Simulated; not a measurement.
# Magnetic state of Sr2CoCl2O2 from several starts, part 2 of 2

A self-consistent run ends on one state, which hangs on the start. Several orders of Sr2CoCl2O2 are therefore started and their energies compared.

Plane-wave spin-polarised DFT; first run at PBEsol with U = 3.5 eV on Co d; each input names its own settings.

So far, largest site moment (μB): step 2 (order 1, typed as ferro +) 2.46; step 3 (run 2 (antiferro q=(0,0,1/2) +−)) 2.41.

In doubt: couplings from runs with rigid moments are approximate, which bears on exchange couplings and what follows from them.

### Step 4. Run 3 (antiferro q=(0,1/2,0) +−)

Level of this step: PBEsol with U = 3.5 eV on Co d; plane-wave spin-polarised DFT, collinear, default PAW files, self-consistent single point.

The density is converged from the given moments; the state reached depends on that start.

To compare like with like, the orbital state of the lowest run so far is carried over.

The cell is doubled to 14 atoms to hold this order.

This run holds the same structure in another cell (b 8.143 → 16.286 Å, c 16.286 → 8.143 Å).

input.yaml reads:

```yaml
crystal:
  lattice:
    - [-2.0200396031, 2.0200396031, 7.625490793]
    - [4.0400792062, -4.0400792062, 15.250981586]
    - [2.0200396031, 2.0200396031, -7.625490793]
  atoms:
    - { symbol: Sr, position: [0.39250287, 0.196251435, 0.0] }
    - { symbol: Sr, position: [0.39250287, 0.696251435, 0.0] }
    - { symbol: Sr, position: [0.60749713, 0.303748565, 0.0] }
    - { symbol: Sr, position: [0.60749713, 0.803748565, 0.0] }
    - { symbol: Co, position: [0.0, 0.0, 0.0], spin: 3.0 }
    - { symbol: Co, position: [0.0, 0.5, 0.0], spin: -3.0 }
    - { symbol: Cl, position: [0.82020383, 0.410101915, 0.0] }
    - { symbol: Cl, position: [0.82020383, 0.910101915, 0.0] }
    - { symbol: Cl, position: [0.17979617, 0.089898085, 0.0] }
    - { symbol: Cl, position: [0.17979617, 0.589898085, 0.0] }
    - { symbol: O, position: [0.0, 0.25, 0.5] }
    - { symbol: O, position: [0.0, 0.75, 0.5] }
    - { symbol: O, position: [0.5, 0.0, 0.5] }
    - { symbol: O, position: [0.5, 0.5, 0.5] }
magnetization:
  spin_polarized: true
kpoints:
  mp_grid: { grid: [10, 5, 10] }
hamiltonian:
  xc: pbesol
  hubbard:
    occupation_matrices:
      a2_more:
        matrix:
          - [0.9836, 0.0, 0.0, 0.0, 0.0]
          - [0.0, 0.9952, 0.0, 0.0, 0.0]
          - [0.0, 0.0, 0.9952, 0.0, 0.0]
          - [0.0, 0.0, 0.0, 0.9851, 0.0]
          - [0.0, 0.0, 0.0, 0.0, 0.997]
      a2_less:
        matrix:
          - [0.0788, 0.0, 0.0, 0.0, 0.0]
          - [0.0, 0.9881, 0.0, 0.0, 0.0]
          - [0.0, 0.0, 0.9881, 0.0, 0.0]
          - [0.0, 0.0, 0.0, 0.2822, 0.0]
          - [0.0, 0.0, 0.0, 0.0, 0.0957]
    sites:
      - { site: 4, l: d, u_eff: 3.5, starting_ns: [{ spin: up, occupation_matrix: a2_more }, { spin: down, occupation_matrix: a2_less }] }
      - { site: 5, l: d, u_eff: 3.5, starting_ns: [{ spin: up, occupation_matrix: a2_less }, { spin: down, occupation_matrix: a2_more }] }
    projectors: ortho-atomic
scf:
  occupations: { method: fermi_dirac, width: 0.1 }
  lower_state_search: "off"
checkpoint:
  write: ground.run
  compress: false
  write_wavefunctions: false
  write_every: 100000
```

Started as:

```
$ dft run input.yaml --threads 4 --pin off --max-ram 8192MiB --backend cpu --events-out ev --progress --plain --runs-dir out
```

Numbers of over 12 decimals in the logs are rounded to 6 here.

The program printed:

```text
[...]
Crystal: 14 atoms, lattice volume = 248.930 Å³
Basis set: ecut = 420 eV, 4883 PW (Γ), FFT grids on a1+a3, a2+2a3, a3
Bands: 80, of which v1, the nominal top of the filled ones, is band 63 counted from 1 (62 counted from 0)
Symmetry: 4 space group operations
[...]
k-points: 141 of 500
[...]
Starting moments: Σ|m| = 6 μB on 2 of 14 sites
[...]
Free energy (F): -30658.721164 eV
[...]
Internal energy: -30658.720958 eV  (E = F + TS)
E sigma→0 (E₀):  -30658.721061 eV
Entropy (-TS):   -0.000206 eV (-0.015 meV/atom)
Fermi energy:    9.587409 eV
[...]
--- Specified on-site occupations, and those of the state reported ---
  electrons in the specified blocks: 14.7780 specified, 14.7431 found
[...]
Occupation matrices written to <dir>
[key lines of the parts left out:]
SCF converged after 15 iterations
Magnetization: 0.0000 μB (63.0000 up, 63.0000 down)
```

Wall time 42 s (4 threads of AMD EPYC 9R14 (Zen 4), shared host); peak memory 3.8 GiB; 2.8 min of CPU time.

Site moment by atom:

| atom | site moment (μB) |
| --- | --- |
| Sr1 | 0.00 |
| Sr2 | 0.00 |
| Sr3 | 0.00 |
| Sr4 | 0.00 |
| Co5 | 2.44 |
| Co6 | -2.44 |
| Cl7 | -0.02 |
| Cl8 | 0.02 |
| Cl9 | 0.02 |
| Cl10 | -0.02 |
| O11 | 0.00 |
| O12 | 0.00 |
| O13 | 0.09 |
| O14 | -0.09 |

The run ends antiferromagnetic, with moments up to 2.44 μB, 9.95 meV an atom below the first run in free energy.

### Step 5. Start 4: ferro +

A self-consistent run from these starting moments shows which magnetic state they lead to.

An open shell under U can end in several orbital states, so this order is run again from the occupation matrices of the lowest run so far.

input.yaml reads:

```yaml
crystal:
  lattice:
    - [-2.0200396031, 2.0200396031, 7.625490793]
    - [2.0200396031, -2.0200396031, 7.625490793]
    - [2.0200396031, 2.0200396031, -7.625490793]
  atoms:
    - { symbol: Sr, position: [0.39250287, 0.39250287, 0.0] }
    - { symbol: Sr, position: [0.60749713, 0.60749713, 0.0] }
    - { symbol: Co, position: [0.0, 0.0, 0.0], spin: 3.0 }
    - { symbol: Cl, position: [0.82020383, 0.82020383, 0.0] }
    - { symbol: Cl, position: [0.17979617, 0.17979617, 0.0] }
    - { symbol: O, position: [0.0, 0.5, 0.5] }
    - { symbol: O, position: [0.5, 0.0, 0.5] }
magnetization:
  spin_polarized: true
kpoints:
  mp_grid: { grid: [10, 10, 10] }
hamiltonian:
  xc: pbesol
  hubbard:
    occupation_matrices:
      a2_more:
        matrix:
          - [0.9836, 0.0, 0.0, 0.0, 0.0]
          - [0.0, 0.9952, 0.0, 0.0, 0.0]
          - [0.0, 0.0, 0.9952, 0.0, 0.0]
          - [0.0, 0.0, 0.0, 0.9851, 0.0]
          - [0.0, 0.0, 0.0, 0.0, 0.997]
      a2_less:
        matrix:
          - [0.0788, 0.0, 0.0, 0.0, 0.0]
          - [0.0, 0.9881, 0.0, 0.0, 0.0]
          - [0.0, 0.0, 0.9881, 0.0, 0.0]
          - [0.0, 0.0, 0.0, 0.2822, 0.0]
          - [0.0, 0.0, 0.0, 0.0, 0.0957]
    sites:
      - { site: 2, l: d, u_eff: 3.5, starting_ns: [{ spin: up, occupation_matrix: a2_more }, { spin: down, occupation_matrix: a2_less }] }
    projectors: ortho-atomic
scf:
  occupations: { method: fermi_dirac, width: 0.1 }
  lower_state_search: "off"
checkpoint:
  write: ground.run
  compress: false
  write_wavefunctions: false
  write_every: 100000
```

The program printed:

```text
[...]
Crystal: 7 atoms, lattice volume = 124.465 Å³
Basis set: ecut = 420 eV, 2461 PW (Γ), FFT grids on a1+a3, a2+a3, a3
Bands: 40, of which v1, the nominal top of the filled ones, is band 32 counted from 1 (31 counted from 0)
Symmetry: 16 space group operations
[...]
k-points: 102 of 1000
[...]
Starting moments: Σ|m| = 3 μB on 1 of 7 sites
[...]
Free energy (F): -15329.290922 eV
[...]
Internal energy: -15329.280796 eV  (E = F + TS)
E sigma→0 (E₀):  -15329.285859 eV
Entropy (-TS):   -0.010126 eV (-1.447 meV/atom)
Fermi energy:    9.796210 eV
[...]
--- Specified on-site occupations, and those of the state reported ---
  electrons in the specified blocks: 7.3890 specified, 7.3621 found
[...]
Occupation matrices written to <dir>
[key lines of the parts left out:]
SCF converged after 22 iterations
Magnetization: 2.9529 μB (32.9765 up, 30.0235 down)
```

Wall time 19 s (4 threads); peak memory 1.1 GiB; 74 s of CPU time.

The run ends ferromagnetic, with moments up to 2.46 μB.

It ends on the same state as the earlier run of this order.

### Step 6. Energies of the orders

Lowest of the starts tried; no proof of the ground state. Ranking, by row:

| typed order | final state | order kept | energy over the lowest (meV an atom) | energy (meV a magnetic atom) | largest moment (μB) | net moment (μB a cell) | atoms |
| --- | --- | --- | --- | --- | --- | --- | --- |
| antiferro q=(0,0,1/2) +- | antiferromagnetic | yes | 0 | 0 | 2.406 | 0 | 14 |
| antiferro q=(0,1/2,0) +- | antiferromagnetic | yes | 7.681 | 53.77 | 2.438 | 0 | 14 |
| ferro + | ferromagnetic | yes | 17.63 | 123.4 | 2.455 | 2.953 | 7 |

### Step 7. Check by the couplings

Couplings from a run on the lowest state (rigid moments), for some of the shells:

| pair | distance (Å) | mean J (meV) | range within the shell (meV) |
| --- | --- | --- | --- |
| Co–Co | 4.04 | -11.9 | 0 |
| Co–Co | 5.71 | 0.498 | 0 |
| Co–Co | 8.08 | -0.0740 | 0 |
| Co–Co | 8.14 | -0.0135 | 0 |
| Co–Co | 9.03 | -0.105 | 0 |
| Co–Co | 9.95 | -5.3e-4 | 0 |

With E = −Σ J e·e over ordered pairs, summed pair by pair out to 11.43 Å, the orders cost (meV a magnetic atom):

| typed order | self-consistent | from the couplings |
| --- | --- | --- |
| antiferro q=(0,0,1/2) +- | 0.0 | 0.0 |
| antiferro q=(0,1/2,0) +- | 53.8 | 52.4 |
| ferro + | 123.4 | 97.0 |

### Step 8. Summary of results

```yaml
lowest_state_found: antiferromagnetic (typed antiferro q=(0,0,1/2) +−)
largest_site_moment_in_that_state: 2.41 μB
net_moment_a_cell_in_that_state: 0 μB
next_state: antiferromagnetic, 53.8 meV a magnetic atom higher
```

Of the runs that finished, the antiferromagnetic state from the start «antiferro q=(0,0,1/2) +−» lies lowest, with moments up to 2.41 μB, 54 meV a magnetic atom below the next, another antiferromagnetic state. The moments on Co change by no more than 3 % between the orders, so they keep their size. The couplings rank the orders as the self-consistent runs do; the largest miss is 26.4 meV, on an order at 123 meV.

Caveats: Only free energies at a smearing of 0.1 eV are compared; with states at the Fermi level the differences shift at zero width. Only the starts of this study were tried, which is no proof of the ground state: further patterns and wavevectors are not in the ranking. The cell is a computed entry of a database, at its computed volume; whether it is the phase that this substance takes at low temperature was not checked, so the results belong to this structure alone. The program's own search for lower states was off in the run that this rests on.

[Logs and program files are shortened in this print: banners, set-up blocks, solver, clock and traceback lines can be left out without a mark of their own.]

[Logs are printed without paths, hosts, clocks, repeated set-up lines and the standing remarks that a program may print on its own settings, such as how far it seeks lower states.]

[Hosts, paths, dates, database ids (printed as entryN), source tags and the programs' standing remarks are cut or masked in the printed files.]

[Where a cell is said to come from a database of computed structures, the database is the Materials Project.]
